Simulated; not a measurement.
# TaC (Fm-3m): free strain along [100] against strain, fitted and tested on a withheld row

The database entry behind the starting cell differs from later determinations by our own check (0.1 to 0.3 % short, probably kX units), so it need not match the best structure at ambient conditions.

System: TaC (Fm-3m), 1 C and 1 Ta in the cell. From the study “TaC (Fm-3m) under uniaxial strain along [001]”.

Method: DFT PBEsol, scalar-relativistic, plane waves, PAW; PAW set soft_1. Settings shared by all rows: cutoff 420 eV, 16×16×16 k-mesh. Spin-orbit coupling is left out, which can matter for the heavy elements here. The runs are without spin polarisation, although the cell has an odd electron count. The PAW files were made for PBE; the program adapts parts of them to the functional of the run, but their partial waves stay those of PBE, an approximation that was not tested in this session. Only the zone centre was solved, so an instability at another wavevector cannot show here.

Stress is positive in compression; energies are extrapolated to zero smearing, and E0 is that at rest; the edges not held and the atoms are relaxed in each cell; all runs use 16×16×16 k points and Methfessel-Paxton smearing of 0.2 eV.

The table, with one value held back:

```tsv
strain (%)	free strain along [100] (%)
-4	0.589
-3	0.396
-2	?
-1	0.114
0	0.000
1	-0.108
2	-0.222
3	-0.351
4	-0.493
```

**Question.** Fit the rows given and predict the free strain along [100] at strain = -2 %.

**Law.** A free edge answers a strain in proportion at first, so a cubic holds the ratio and its change. In symbols, y = c0 + c1 x + c2 x² + c3 x³, both in %, with free strain along [100] in %.

**Fit.** Least squares on 8 rows gives c0 = -9.1452e-4, c1 = -0.11018, c2 = 0.0029507 and c3 = -0.0015702.

```tsv
strain (%)	computed	fit	computed − fit
-4	0.589	0.5875	0.0015
-3	0.396	0.3986	-0.0026
-1	0.114	0.1138	0.0002
0	0.000	-0.0009	0.0009
1	-0.108	-0.1097	0.0017
2	-0.222	-0.2220	0.0000
3	-0.351	-0.3473	-0.0037
4	-0.493	-0.4949	0.0019
```

At zero strain the ratio is −c1 = 0.11, the Poisson ratio for this pair of directions.

**Prediction.** At strain = -2 % the law predicts 0.2438 %. The computed value is 0.241 %, 0.0028 below the prediction (1.2 % of it). The row lies between fitted rows, so this is an interpolation. The miss is 1.4 times the rms residual of the fit, 0.0019.

Measured cost of this study's runs, whether or not they are used above (PBEsol, TaC, 2 atoms, k-mesh 16×16×16, cutoff 420 eV), all on 4 threads of Intel Xeon at 2.50GHz (Skylake/Cascade Lake), shared host:

| run | runs | wall time |
| --- | --- | --- |
| cell relaxation | 10 | 13 to 26 s each |
| DFPT phonons | 9 | 30 to 68 s each |

[Logs are printed without paths, hosts, clocks, repeated set-up lines and the standing remarks that a program may print on its own settings, such as how far it seeks lower states.]

[Hosts, paths, dates, database ids (printed as entryN), source tags and the programs' standing remarks are cut or masked in the printed files.]
